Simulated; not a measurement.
# TePb (Fm-3m) under biaxial strain in the (111) plane, part 3 of 3

Aim: how do the optical modes of TePb (Fm-3m) shift and split under this strain?

DFT PBE, scalar-relativistic, plane waves, PAW; PAW set soft_1.

So far, mean high-frequency dielectric constant: step 4 (modes at rest) 26.3; step 6 (strain -2 %) 27.1.

In doubt: the program warns that the response may not be converged on this k-mesh (in some of the runs), which bears on the force constants and all frequencies.

## (7) A member of the series: biaxial strain of +3 % in the (111) plane

The cell takes a biaxial strain of +3 % in the (111) plane. The strained lengths are held, while the rest of the cell and the atoms relax.

input.yaml

```yaml
crystal:
  lattice:
    - [-0.1098418483, 3.27340939, 3.27340939]
    - [3.27340939, -0.1098418483, 3.27340939]
    - [3.27340939, 3.27340939, -0.1098418483]
  atoms:
    - { symbol: Te, position: [0.5, 0.5, 0.5] }
    - { symbol: Pb, position: [0.0, 0.0, 0.0] }
  conventional_axes: [[-1, 1, 0], [0, -1, 1], [1, 1, 1]]
kpoints:
  mp_grid: { grid: [16, 16, 16] }
hamiltonian:
  xc: pbe
  pseudopotentials: { kind: paw, paw: { folder: soft_1 } }
scf:
  occupations: { method: gaussian, width: 0.02 }
output:
  forces: true
  stress: true
  eigenvalues: true
relax:
  adjacent_minimum: "off"
  f_tol: 0.001
  max_steps: 60
  cell: { stress_tol: 0.01, fix: [a, b, gamma] }
```

On the command line:

```
dft run input.yaml --threads 4 --pin off --max-ram 10240MiB --backend cpu --events-out ev --progress --plain --runs-dir out
```

Numbers of over 12 decimals in the logs are rounded to 6 here.

Log:

```text
[...]
Crystal: 2 atoms, lattice volume = 73.680 Å³
Basis set: ecut = 420 eV, 1435 PW (Γ), exchange–correlation on 64×64×64 points (8 copies of the dense FFT grid, shifted against one another)
Bands: 19, of which v1, the nominal top of the filled ones, is band 15 counted from 1 (14 counted from 0)
Symmetry: 12 space group operations
[...]
k-points: 417 of 4096
[...]
k-point 416: bands = [... 11 lower, -0.5010, 6.7741, 6.7741, 7.3457, 8.1995, 8.7993, 8.7993, 16.0555]
--- Relaxed structure (3 steps of the walk, 3 accepted, 1 SCFs on fresh bases) ---
[...]
cell:  # Å, volume = 72.9179 Å³
    - [-0.132040, 3.251212, 3.251212]
    - [3.251212, -0.132040, 3.251212]
    - [3.251212, 3.251212, -0.132040]
  atoms:
    - { symbol: Te, position: [0.5, 0.5, 0.5] }
    - { symbol: Pb, position: [0, 0, 0] }
[key lines of the parts left out:]
SCF converged after 6 iterations
Free energy (F): -18889.679239 eV
Fermi energy:    7.931719 eV
P = ⅓ Tr σ = -1.0500 GPa (-10.500 kbar)
```

Run time: 31 s. Hardware: 4 threads of Arm Neoverse V2, shared host; peak memory 0.75 GiB.

Relaxation path:

| step | energy less that of the first step (eV) | largest force component (eV/Å) | pressure (GPa) | volume (Å³) |
| --- | --- | --- | --- | --- |
| 1 | 0.0000 | 0.0000 | -1.38 | 73.68 |
| 2 | -0.0012 | 0.0000 | -1.11 | 73.06 |
| 3 | -0.0013 | 0.0000 | -1.05 | 72.92 |
| 4* | -0.0012 | 0.0000 | -1.05 | 72.92 |

Relaxation steps marked * repeat the geometry before them on a plane-wave basis chosen anew for their cell, so energy and pressure can jump there.

The run keeps the 12 symmetry operations that it works with, so distortions that break them were not tested.

| conventional cell, symmetrised | before | after | change |
| --- | --- | --- | --- |
| a (Å) | 4.785 | 4.785 | -0.0 % |
| b (Å) | 4.785 | 4.785 | -0.0 % |
| c (Å) | 11.149 | 11.034 | -1.0 % |
| volume (Å³/atom) | 36.84 | 36.46 | -1.0 % |

The relaxed structure:

```xyz
2
Lattice="-0.1320 3.2512 3.2512 3.2512 -0.1320 3.2512 3.2512 3.2512 -0.1320" Properties=species:S:1:pos:R:3 pbc="T T T"
Te    3.1852    3.1852    3.1852
Pb    0.0000    0.0000    0.0000
```

This step gave:

* pressure: -1.050 GPa
* gap on the k-mesh: 0.5363 eV
* volume per atom: 36.46 Å³

The forces vanish by symmetry.

The cell shrank by 1.0 % in volume.

## (8) Modes of this member: biaxial strain of +3 % in the (111) plane

The zone-centre modes follow for biaxial strain of +3 % in the (111) plane, with the response to a field.

input.yaml, the sections that differ from step 7:

```yaml
crystal:
  lattice:
    - [-0.13203955, 3.2512116883, 3.2512116883]
    - [3.2512116883, -0.13203955, 3.2512116883]
    - [3.2512116883, 3.2512116883, -0.13203955]
  atoms:
    - { symbol: Te, position: [0.5, 0.5, 0.5] }
    - { symbol: Pb, position: [0.0, 0.0, 0.0] }
scf:
  occupations: { method: fixed }
output:
  eigenvalues: true
phonons:
  method: dfpt
  dielectric: true
  rigid_motions: translations
# kpoints, hamiltonian: as in step 7
# relax: removed
```

Log:

```text
[...]
Crystal: 2 atoms, lattice volume = 72.918 Å³
Basis set: ecut = 420 eV, 1411 PW (Γ), exchange–correlation on 64×64×64 points (8 copies of the dense FFT grid, shifted against one another)
Bands: 19, of which v1, the nominal top of the filled ones, is band 15 counted from 1 (14 counted from 0)
Symmetry: 12 space group operations
k-points: 1098 of 4096 (irreducible under 2 space group operations, time reversal used)
[...]
optical modes at Γ + LO–TO along q̂ = [1.0000, 0.0000, 0.0000]:
      ω (cm⁻¹)  modes    IR ((D/Å)²/amu)
[...]
optical modes at Γ + LO–TO along q̂ = [0.0000, 1.0000, 0.0000]:
      ω (cm⁻¹)  modes    IR ((D/Å)²/amu)
[...]
102.66      1             9.5641
  optical modes at Γ + LO–TO along q̂ = [0.0000, 0.0000, 1.0000]:
      ω (cm⁻¹)  modes    IR ((D/Å)²/amu)
        -32.13      1            10.6383
         17.60      1             8.4840
        102.66      1             9.5641
[key lines of the parts left out:]
SCF converged after 9 iterations
Free energy (F): -18889.679239 eV
Fermi energy:    7.663155 eV
```

It took 3.9 min on 4 threads; peak memory 4.8 GiB; 15 min of CPU time.

Numbers from this step:

```yaml
sum_rule_residual_before_enforcement: 2.30e-4 eV/Å²
miss_of_the_charge_sum_rule: 0.007135 e
estimated_error_of_the_dielectric_tensor: 0.1143
estimated_error_of_the_born_charges: 0.03272 e
highest_optical_mode_at_the_zone_centre_no_lo_to_term: 29.48 cm⁻¹
lowest_optical_zone_centre_mode: -32.13 cm⁻¹
mean_high_frequency_dielectric_constant: 25.40
largest_born_charge_third_of_the_trace: -5.702 e
top_of_the_zone_centre_spectrum_with_the_field: 102.7 cm⁻¹
```

Without the LO-TO term. Patterns of degenerate modes are one choice out of their space. The modes at Γ (shares of kinetic energy by element, %) (negative means imaginary):

| mode | frequency (cm⁻¹) | symmetry | Te % | Pb % |
| --- | --- | --- | --- | --- |
| 1 | -32.1 | Eu | 62 | 38 |
| 2 | -32.1 | Eu | 62 | 38 |
| 3 | 0.0 | acoustic | 38 | 62 |
| 4 | 0.0 | acoustic | 38 | 62 |
| 5 | 0.0 | acoustic | 38 | 62 |
| 6 | 29.5 | A2u | 62 | 38 |

Displacements in mode 1 (-32.1 cm⁻¹), the largest set to 1:
```
Te1  1.00 -0.24 -0.76
Pb2 -0.62  0.15  0.47
```

Displacements in mode 6 (29.5 cm⁻¹), the largest set to 1:
```
Te1  1.00  1.00  1.00
Pb2 -0.62 -0.62 -0.62
```

Transverse modes; imaginary modes are left out. Infrared lines, with heights relative to the strongest:

| position (cm⁻¹) | label | relative intensity |
| --- | --- | --- |
| 30 | A2u | 100 |

Without the LO-TO term the lowest optical mode is imaginary, 32.1i cm⁻¹, so the energy falls along it, and the highest lies at 29.5 cm⁻¹.

For the mean high-frequency dielectric constant, step 4 gave 26.3; this run, with strain 3 %, gives 25.4 (-3 %).

## (9) All members side by side

The members are set side by side, also those not shown above.

Stress is positive in compression; energies are extrapolated to zero smearing, and E0 is that at rest; the axis is the normal of the plane; imaginary frequencies occur in the series; the edges not held and the atoms are relaxed in each cell. State of the crystal along the series:

| strain (%) | in-plane stress (GPa) | free strain along [111] (%) | E - E0 (meV/atom) | gap on mesh (eV) | ε∞ along the axis | ε∞ across the axis, mean | ε0 along the axis | ε0 across the axis, mean | largest Born charge in size, a third of the trace (e) |
| --- | --- | --- | --- | --- | --- | --- | --- | --- | --- |
| -2 | 1.204 | 2.041 | 5.244 | 0.524 | 28.75 | 26.33 | 948.5 | 189.9 | 5.765 |
| -1 | 0.5883 | 1.02 | 1.294 | 0.6923 | 27.49 | 26.3 | 635.7 | 267.1 | 5.752 |
| 0 | 0.004472 | 0 | 0 | 0.8344 | 26.31 | 26.31 | 476.1 | 476.1 | 5.737 |
| 1 | -0.5528 | -1.005 | 1.228 | 0.7346 | 25.27 | 26.31 | 382.5 | 3146 | 5.722 |
| 2 | -1.079 | -2.016 | 4.847 | 0.6354 | 24.28 | 26.34 | - | - | 5.711 |
| 3 | -1.575 | -3.03 | 10.72 | 0.5363 | 23.39 | 26.41 | - | - | 5.702 |

Without the LO-TO term; optical modes are counted from below at rest and tracked from member to member by their patterns, and modes that stay within 0.3 cm⁻¹ of each other stand once; labels, where given, are those at rest; imaginary frequencies occur in the series; the edges not held and the atoms are relaxed in each cell. Optical modes along the series:

| strain (%) | optical mode 1 T1u, doublet (cm⁻¹) | optical mode 2 T1u, singlet (cm⁻¹) |
| --- | --- | --- |
| -2 | 40.89 | 19.53 |
| -1 | 34.2 | 22.89 |
| 0 | 25.36 | 25.36 |
| 1 | 9.75 | 27.1 |
| 2 | -21.56 | 28.46 |
| 3 | -32.13 | 29.48 |

Value and slope at zero strain of a cubic (a lower polynomial where under five rows exist) through the rows within 2 % of rest. Slopes at rest:

| mode | frequency (cm⁻¹) | shift per percent of strain (cm⁻¹) | shift per GPa of compressive stress (cm⁻¹) |
| --- | --- | --- | --- |
| optical mode 2 T1u, singlet | 25.3 | 2.06 | -3.62 |

## (10) Summary of results

- members: 6
- highest optical mode at the zone centre (no LO-TO term), at rest: 25.36 cm⁻¹
- biaxial modulus in the (111) plane: 57.1 GPa
- optical mode 2 T1u, singlet, shift per percent: 2.06 cm⁻¹

**Reading.** The stress changes by 0.57 GPa for each percent, a biaxial modulus of 57 GPa in the (111) plane. For each percent the free edge responds with -1.01 %. The strain lowers the symmetry: the level at 25.4 cm⁻¹ splits, into -32.1 and 29.5 cm⁻¹ at +3 %. Within 2 % of rest optical mode 2 T1u, singlet bends away from a straight line, so a single slope holds only near rest. A mode is imaginary at strain (%) 2 and 3, where this structure is not a minimum. 3 further members of the series met a limit of time or did not converge and are missing. With the field response the log warns that the k mesh is coarse for the force constants too, so the frequencies are to be taken as unconverged. These are harmonic frequencies at zero temperature: anharmonic shifts, linewidths and thermal expansion are left out. Spin-orbit coupling is left out, which can matter for the heavy elements here. Only the zone centre was solved, so an instability at another wavevector cannot show here.

[Logs are printed without paths, hosts, clocks, repeated set-up lines and the standing remarks that a program may print on its own settings, such as how far it seeks lower states.]

[Hosts, paths, dates, database ids (printed as entryN), source tags and the programs' standing remarks are cut or masked in the printed files.]
